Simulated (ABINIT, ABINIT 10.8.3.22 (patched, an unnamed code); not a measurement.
# CaF2 (Fluorite): bands and cutoff in G0W0 with ABINIT

Aim: raise bands and screening cutoff together for CaF2 (Fluorite) and follow gap and time.

Calculated with ABINIT 10.8.3.22 (patched build); LDA and many-body steps on it, plane waves.

### Step 1. Set-up

Symmetry: Fm-3m, No. 225, cubic system. Conventional cell: a = 5.462 Å, b = 5.462 Å, c = 5.462 Å, α = 90.00°, β = 90.00°, γ = 90.00°. Nearest to Ca lie 8 F at 2.37 Å. F has 4 Ca at 2.37 Å nearest. Farther neighbours and most contacts between anions are not listed.

The cell and positions come from the Crystallography Open Database and are kept as given unless a step says otherwise.

### Step 2. Empty states on the mesh, 4×4×4 mesh, 84 bands

This step: ABINIT 10.8.3.22 (patched build); DFT, LDA, plane waves, norm-conserving pseudopotentials.

The sums over transitions need many empty states on a uniform mesh; this step solves for them.

run.abi

```
acell 3*1.0 Angstrom
rprim 
  0.000000000000 2.731000000000 2.731000000000
  2.731000000000 0.000000000000 2.731000000000
  2.731000000000 2.731000000000 -0.000000000000
ntypat 2
znucl 20 9
natom 3
typat 1 2 2
xred 
  0.000000000000 0.000000000000 0.000000000000
  0.250000000000 0.250000000000 0.250000000000
  0.750000000000 0.750000000000 0.750000000000
pp_dirpath "pseudos"
pseudos "Ca.upf, F.upf"
ecut 36
ngkpt 4 4 4
nshiftk 1
shiftk 0 0 0
kptopt 1
chksymbreak 0
iscf -2
irdden 1
istwfk *1
nband 84
nbdbuf 6
tolwfr 1e-09
nstep 60
prtvol 0
indata_prefix "in"
outdata_prefix "out"
tmpdata_prefix "tmp"
```

Launch:

```sh
$ abinit run.abi > log
```

Numbers of over 12 decimals in the logs are rounded to 6 here.

The log of the run:

```text
.Version 10.8.3.22 of ABINIT. v10.8.2 released Aug 2026.

 Symmetries : space group Fm -3 m (#225); Bravais cF (face-center cubic)
[... echo of the input left out ...]
== DATASET  1 ==================================================================
-   mpi_nproc: 1, omp_nthreads: -1 (-1 if OMP is not activated)

--- !DatasetInfo
iteration_state: {dtset: 1, }
dimensions: {natom: 3, nkpt: 8, mband: 84, nsppol: 1, nspinor: 1, nspden: 1, mpw: 2874, }
cutoff_energies: {ecut:  36.0, pawecutdg:  -1.0, }
[...]
2.26670    2.27316    2.27316    2.57127    2.57127    2.57127    2.59165    2.59165
   2.59165    2.70630    2.70630    2.72428    2.84732    2.84732    2.84732    2.91800
   2.99421    2.99421    2.99421    3.14889
 prteigrs : prtvol=0 or 1, do not print more k-points.

== END DATASET(S) ==============================================================
================================================================================

 -outvars: echo values of variables after computation  --------
            nband          84
             nkpt           8
          spgroup         225
 [... the other variables as echoed above ...]

 Calculation completed.
```

It took 39 s on 1 MPI rank of Arm Neoverse V2, shared host; peak memory 0.09 GiB.

This step gave:

```
gap                                                           : 6.948 eV
k of the valence top                                          : 0.5, 0.5, 0
k of the conduction bottom                                    : 0, 0, 0
least direct gap                                              : 7.206 eV
k points computed                                             : 8
lowest point of the top converged band, above the valence top : 73.3676 eV
```

On this mesh the gap is 6.948 eV.

The density comes from a self-consistent run that is not shown.

### Step 3. Screening, 4×4×4 mesh, 20 bands, screening to 62.6 eV

The RPA dielectric matrix is built and inverted for each q.

This step: RPA screening on LDA, plane waves, norm-conserving pseudopotentials.

Changes to run.abi since step 2:

```diff
@@ -21,10 +21,11 @@
 chksymbreak 0
-iscf -2
-irdden 1
 istwfk *1
-nband 84
-nbdbuf 6
-tolwfr 1e-09
-nstep 60
-prtvol 0
+occopt 1
+irdwfk 1
+optdriver 3
+nband 20
+ecuteps 2.3
+inclvkb 2
+awtr 1
+symchi 1
 indata_prefix "in"
```

Launch:

```sh
$ abinit run.abi > log
```

The log of the run:

```text
.Version 10.8.3.22 of ABINIT. v10.8.2 released Aug 2026.

 Symmetries : space group Fm -3 m (#225); Bravais cF (face-center cubic)
[... echo of the input left out ...]
== DATASET  1 ==================================================================
-   mpi_nproc: 1, omp_nthreads: -1 (-1 if OMP is not activated)

--- !DatasetInfo
iteration_state: {dtset: 1, }
dimensions: {natom: 3, nkpt: 8, mband: 20, nsppol: 1, nspinor: 1, nspden: 1, mpw: 2874, }
cutoff_energies: {ecut:  36.0, pawecutdg:  -1.0, }
electrons: {nelect:   2.40000000E+01, charge:   0.00000000E+00, occopt:   1.00000000E+00, tsmear:   1.00000000E-02, }

 SCREENING: Calculation of the susceptibility and dielectric matrices

 Based on a program developped by R.W. Godby, V. Olevano, G. Onida, and L. Reining.
 Incorporated in ABINIT by V. Olevano, G.-M. Rignanese, and M. Torrent.
.Using double precision arithmetic ; gwpc =  8

[... cell and pseudopotentials left out ...]
--------------------------------------------------------------------------------

 ==== K-mesh for the wavefunctions ====
 Number of points in the irreducible wedge :     8
[... list of points left out ...]
 Together with 48 symmetry operations and time-reversal symmetry
 yields    64 points in the full Brillouin Zone.

 ==== Q-mesh for the screening function ====
 Number of points in the irreducible wedge :     8
[... list of points left out ...]
 Together with 48 symmetry operations and time-reversal symmetry
 yields    64 points in the full Brillouin Zone.

 setmesh: FFT mesh size selected  =    25x   25x   25
          total number of points  =        15625

 vcoul_init : cutoff-mode = AUXILIARY_FUNCTION
 q-points for optical limit:   1
     1)      0.000010    0.000020    0.000030

- screening: taking advantage of time-reversal symmetry
- Maximum band index for partially occupied states nbvw = 12
- Remaining bands to be divided among processors   nbcw = 8
- Number of bands treated by each node ~8

 Number of electrons calculated from density =   24.0000; Expected =   24.0000
 average of density, n =  0.087301
 r_s =    1.3984
 omega_plasma =   28.5013 [eV]

 calculating chi0 at frequencies [eV] :
  1    0.000000E+00    0.000000E+00
  2    0.000000E+00    2.850135E+01

--------------------------------------------------------------------------------
  q-point number  1        q = ( 0.000000, 0.000000, 0.000000) [r.l.u.]
--------------------------------------------------------------------------------
[... chi0 elements left out ...]
 For q-point:  0.000010 0.000020 0.000030
  dielectric constant =   2.0198
  dielectric constant without local fields =   2.1199

  Average fulfillment of the sum rule on Im[epsilon] for q-point    1 :     13.31  [%]
[... wings left out ...]
  q-point number  2        q = ( 0.250000, 0.000000, 0.000000) [r.l.u.]
--------------------------------------------------------------------------------
[... chi0 elements left out ...]
  Average fulfillment of the sum rule on Im[epsilon] for q-point    2 :     27.52  [%]

 [... 6 further q-points ...]
```

It took 5.1 s on 1 MPI rank; peak memory 0.17 GiB.

Numbers from this step:

```
ε∞ with local fields, on this mesh, along the program's q direction : 2.020
the same without local fields                                       : 2.120
plasma frequency                                                    : 28.50 eV
plane waves in the screening matrix                                 : 59
```

Local fields lower ε∞ by 5 %. On a Γ-centred mesh this coarse the value itself is usually too large, while a short band sum pulls it down.

### Step 4. 20 bands, 62.6 eV

The self-energy is evaluated for the states that the input lists, and the levels follow from it, in one-shot runs by the linearised quasiparticle equation.

This step: G0W0 on LDA, plane waves, norm-conserving pseudopotentials.

Changes to run.abi since step 3:

```diff
@@ -24,8 +24,17 @@
 irdwfk 1
-optdriver 3
+optdriver 4
 nband 20
+gwcalctyp 0
+ecutsigx 36
+symsigma 1
+nkptgw 2
+kptgw 
+  0.5000000000 0.5000000000 0.0000000000
+  0.0000000000 0.0000000000 0.0000000000
+bdgw 
+  10 14
+  10 15
 ecuteps 2.3
-inclvkb 2
-awtr 1
-symchi 1
+irdscr 1
+ppmodel 1
 indata_prefix "in"
```

Launch:

```sh
$ abinit run.abi > log
```

The log of the run:

```text
.Version 10.8.3.22 of ABINIT. v10.8.2 released Aug 2026.

 Symmetries : space group Fm -3 m (#225); Bravais cF (face-center cubic)
[... echo of the input left out ...]
== DATASET  1 ==================================================================
-   mpi_nproc: 1, omp_nthreads: -1 (-1 if OMP is not activated)

--- !DatasetInfo
iteration_state: {dtset: 1, }
dimensions: {natom: 3, nkpt: 8, mband: 20, nsppol: 1, nspinor: 1, nspden: 1, mpw: 2874, }
cutoff_energies: {ecut:  36.0, pawecutdg:  -1.0, }
electrons: {nelect:   2.40000000E+01, charge:   0.00000000E+00, occopt:   1.00000000E+00, tsmear:   1.00000000E-02, }

 SIGMA: Calculation of the GW corrections

 Based on a program developped by R.W. Godby, V. Olevano, G. Onida, and L. Reining.
 Incorporated in ABINIT by V. Olevano, G.-M. Rignanese, and M. Torrent.
.Using double precision arithmetic ; gwpc =  8

[... cell and pseudopotentials left out ...]
--------------------------------------------------------------------------------

 ==== K-mesh for the wavefunctions ====
 Number of points in the irreducible wedge :     8
[... list of points left out ...]
 Together with 48 symmetry operations and time-reversal symmetry
 yields    64 points in the full Brillouin Zone.

 ==== Q-mesh for screening function ====
 Number of points in the irreducible wedge :     8
[... list of points left out ...]
 Together with 48 symmetry operations and time-reversal symmetry
 yields    64 points in the full Brillouin Zone.

 vcoul_init : cutoff-mode = AUXILIARY_FUNCTION
 q-points for optical limit:   1
     1)      0.000010    0.000020    0.000030
 setmesh: FFT mesh size selected  =    40x   40x   40
          total number of points  =        64000

 Number of electrons calculated from density =   24.0000; Expected =   24.0000
 average of density, n =  0.087301
 r_s =    1.3984
 omega_plasma =   28.5013 [eV]

 === KS Band Gaps ===
  >>>> For spin  1
   Minimum direct gap =   7.2058 [eV], located at k-point      :   0.0000  0.0000  0.0000
   Fundamental gap    =   6.9483 [eV], Top of valence bands at :   0.5000  0.5000  0.0000
                                       Bottom of conduction at :   0.0000  0.0000  0.0000
 SIGMA fundamental parameters:
 PLASMON POLE MODEL  1
 number of plane-waves for SigmaX                 2741
 number of plane-waves for SigmaC and W             59
 number of plane-waves for wavefunctions          2741
 number of bands                                    20
 number of independent spin polarizations            1
 number of spinorial components                      1
 number of k-points in IBZ                           8
 number of q-points in IBZ                           8
 number of symmetry operations                      48
 number of k-points in BZ                           64
 number of q-points in BZ                           64
 number of frequencies for dSigma/dE                 9
 frequency step for dSigma/dE [eV]                0.25
 number of omega for Sigma on real axis              0
 max omega for Sigma on real axis  [eV]           0.00
 zcut for avoiding poles [eV]                     0.10

 EPSILON^-1 parameters (SCR file):
 dimension of the eps^-1 matrix on file             59
 dimension of the eps^-1 matrix used                59
 number of plane-waves for wavefunctions          2741
 number of bands                                    20
 number of q-points in IBZ                           8
 number of frequencies                               2
 number of real frequencies                          1
 number of imag frequencies                          1

 matrix elements of self-energy operator (all in [eV])

 Perturbative Calculation

--- !SelfEnergy_ee
iteration_state: {dtset: 1, }
kpoint     : [   0.500,    0.500,    0.000, ]
spin       : 1
KS_gap     :    7.900
QP_gap     :   13.950
Delta_QP_KS:    6.050
data: !SigmaeeData |
     Band     E0 <VxcDFT>   SigX SigC(E0)      Z dSigC/dE  Sig(E)    E-E0       E
       10   0.379 -22.250 -29.925   4.808   0.808  -0.238 -24.565  -2.316  -1.937
       11   0.379 -22.250 -29.925   4.808   0.808  -0.238 -24.565  -2.316  -1.937
       12   0.748 -22.832 -30.578   4.850   0.809  -0.236 -25.174  -2.342  -1.594
       13   8.648 -13.450  -7.309  -1.936   0.882  -0.134  -9.742   3.708  12.355
       14  10.204 -15.967  -8.353  -2.209   0.879  -0.138 -11.218   4.749  14.953

--- !SelfEnergy_ee
iteration_state: {dtset: 1, }
kpoint     : [   0.000,    0.000,    0.000, ]
spin       : 1
KS_gap     :    7.206
QP_gap     :   12.193
Delta_QP_KS:    4.987
data: !SigmaeeData |
     Band     E0 <VxcDFT>   SigX SigC(E0)      Z dSigC/dE  Sig(E)    E-E0       E
       10   0.490 -22.410 -30.152   4.823   0.809  -0.237 -24.771  -2.361  -1.870
       11   0.490 -22.410 -30.152   4.823   0.809  -0.237 -24.771  -2.361  -1.870
       12   0.490 -22.410 -30.152   4.823   0.809  -0.237 -24.771  -2.361  -1.870
       13   7.696 -10.137  -5.238  -1.981   0.900  -0.111  -7.511   2.626  10.322
       14   9.815 -14.791  -7.132  -2.270   0.878  -0.139 -10.060   4.732  14.546
       15   9.815 -14.791  -7.132  -2.270   0.878  -0.139 -10.060   4.732  14.546

== END DATASET(S) ==============================================================
================================================================================

 -outvars: echo values of variables after computation  --------
           etotal      0.0000000000E+00
            nband          20
             nkpt           8
          spgroup         225
 [... the other variables as echoed above ...]

 Calculation completed.
```

Wall time 3.3 s (1 MPI rank); peak memory 0.21 GiB.

This step gave:

| Item | Value |
| --- | --- |
| G0W0 gap on the points computed | 11.92 eV |
| starting gap on the mesh | 6.948 eV |
| k of the valence top | 0.5, 0.5, 0 |
| k of the conduction bottom | 0, 0, 0 |
| Z at the valence top | 0.809 |
| Z at the conduction bottom | 0.9 |
| least direct G0W0 gap on the computed points | 12.19 eV |

The gap on the mesh goes from 6.95 eV to 11.92 eV, a correction of +4.97 eV.

### Step 5. Screening, 4×4×4 mesh, 38 bands, screening to 114.3 eV

This step: RPA screening on LDA, plane waves, norm-conserving pseudopotentials.

Changes to run.abi since step 4:

```diff
@@ -24,17 +24,8 @@
 irdwfk 1
-optdriver 4
-nband 20
-gwcalctyp 0
-ecutsigx 36
-symsigma 1
-nkptgw 2
-kptgw 
-  0.5000000000 0.5000000000 0.0000000000
-  0.0000000000 0.0000000000 0.0000000000
-bdgw 
-  10 14
-  10 15
-ecuteps 2.3
-irdscr 1
-ppmodel 1
+optdriver 3
+nband 38
+ecuteps 4.2
+inclvkb 2
+awtr 1
+symchi 1
 indata_prefix "in"
```

Launch:

```sh
$ abinit run.abi > log
```

The log of the run:

```text
.Version 10.8.3.22 of ABINIT. v10.8.2 released Aug 2026.

 Symmetries : space group Fm -3 m (#225); Bravais cF (face-center cubic)
[... echo of the input left out ...]
== DATASET  1 ==================================================================
-   mpi_nproc: 1, omp_nthreads: -1 (-1 if OMP is not activated)

--- !DatasetInfo
iteration_state: {dtset: 1, }
dimensions: {natom: 3, nkpt: 8, mband: 38, nsppol: 1, nspinor: 1, nspden: 1, mpw: 2874, }
cutoff_energies: {ecut:  36.0, pawecutdg:  -1.0, }
electrons: {nelect:   2.40000000E+01, charge:   0.00000000E+00, occopt:   1.00000000E+00, tsmear:   1.00000000E-02, }

 SCREENING: Calculation of the susceptibility and dielectric matrices

 Based on a program developped by R.W. Godby, V. Olevano, G. Onida, and L. Reining.
 Incorporated in ABINIT by V. Olevano, G.-M. Rignanese, and M. Torrent.
.Using double precision arithmetic ; gwpc =  8

[... cell and pseudopotentials left out ...]
--------------------------------------------------------------------------------

 ==== K-mesh for the wavefunctions ====
 Number of points in the irreducible wedge :     8
[... list of points left out ...]
 Together with 48 symmetry operations and time-reversal symmetry
 yields    64 points in the full Brillouin Zone.

 ==== Q-mesh for the screening function ====
 Number of points in the irreducible wedge :     8
[... list of points left out ...]
 Together with 48 symmetry operations and time-reversal symmetry
 yields    64 points in the full Brillouin Zone.

 setmesh: FFT mesh size selected  =    25x   25x   25
          total number of points  =        15625

 vcoul_init : cutoff-mode = AUXILIARY_FUNCTION
 q-points for optical limit:   1
     1)      0.000010    0.000020    0.000030

- screening: taking advantage of time-reversal symmetry
- Maximum band index for partially occupied states nbvw = 12
- Remaining bands to be divided among processors   nbcw = 26
- Number of bands treated by each node ~26

 Number of electrons calculated from density =   24.0000; Expected =   24.0000
 average of density, n =  0.087301
 r_s =    1.3984
 omega_plasma =   28.5013 [eV]

 calculating chi0 at frequencies [eV] :
  1    0.000000E+00    0.000000E+00
  2    0.000000E+00    2.850135E+01

--------------------------------------------------------------------------------
  q-point number  1        q = ( 0.000000, 0.000000, 0.000000) [r.l.u.]
--------------------------------------------------------------------------------
[... chi0 elements left out ...]
 For q-point:  0.000010 0.000020 0.000030
  dielectric constant =   2.2212
  dielectric constant without local fields =   2.3798

  Average fulfillment of the sum rule on Im[epsilon] for q-point    1 :     30.26  [%]
[... wings left out ...]
  q-point number  2        q = ( 0.250000, 0.000000, 0.000000) [r.l.u.]
--------------------------------------------------------------------------------
[... chi0 elements left out ...]
  Average fulfillment of the sum rule on Im[epsilon] for q-point    2 :     47.45  [%]

 [... 6 further q-points ...]
```

Elapsed: 14 s, on 1 MPI rank; peak memory 0.18 GiB.

Numbers from this step:

| Item | Value |
| --- | --- |
| ε∞ with local fields, on this mesh, along the program's q direction | 2.221 |
| the same without local fields | 2.380 |
| plasma frequency | 28.50 eV |
| plane waves in the screening matrix | 113 |

[end of part 1 of 2]

[Paths, hosts, dates, memory and timing lines, banners, echoed tables and standing remarks are left out of the program output.]

[Logs are printed without paths, hosts, clocks, repeated set-up lines and the standing remarks that a program may print on its own settings, such as how far it seeks lower states.]

[Runs of the session that timed out or met a known fault of the program may be left out.]

[Hosts, paths, dates, database ids (printed as entryN), source tags and the programs' standing remarks are cut or masked in the printed files.]

[G0W0 gaps are taken among the corrected bands and points alone; a level outside them can change the order at an edge.]

[Where the unnamed code stands beside ABINIT at settings called matched, ABINIT's density can come from a denser mesh and the files from another edition; pairs whose starting gaps differed by over 0.03 eV were left out, so agreement reads better than it is.]
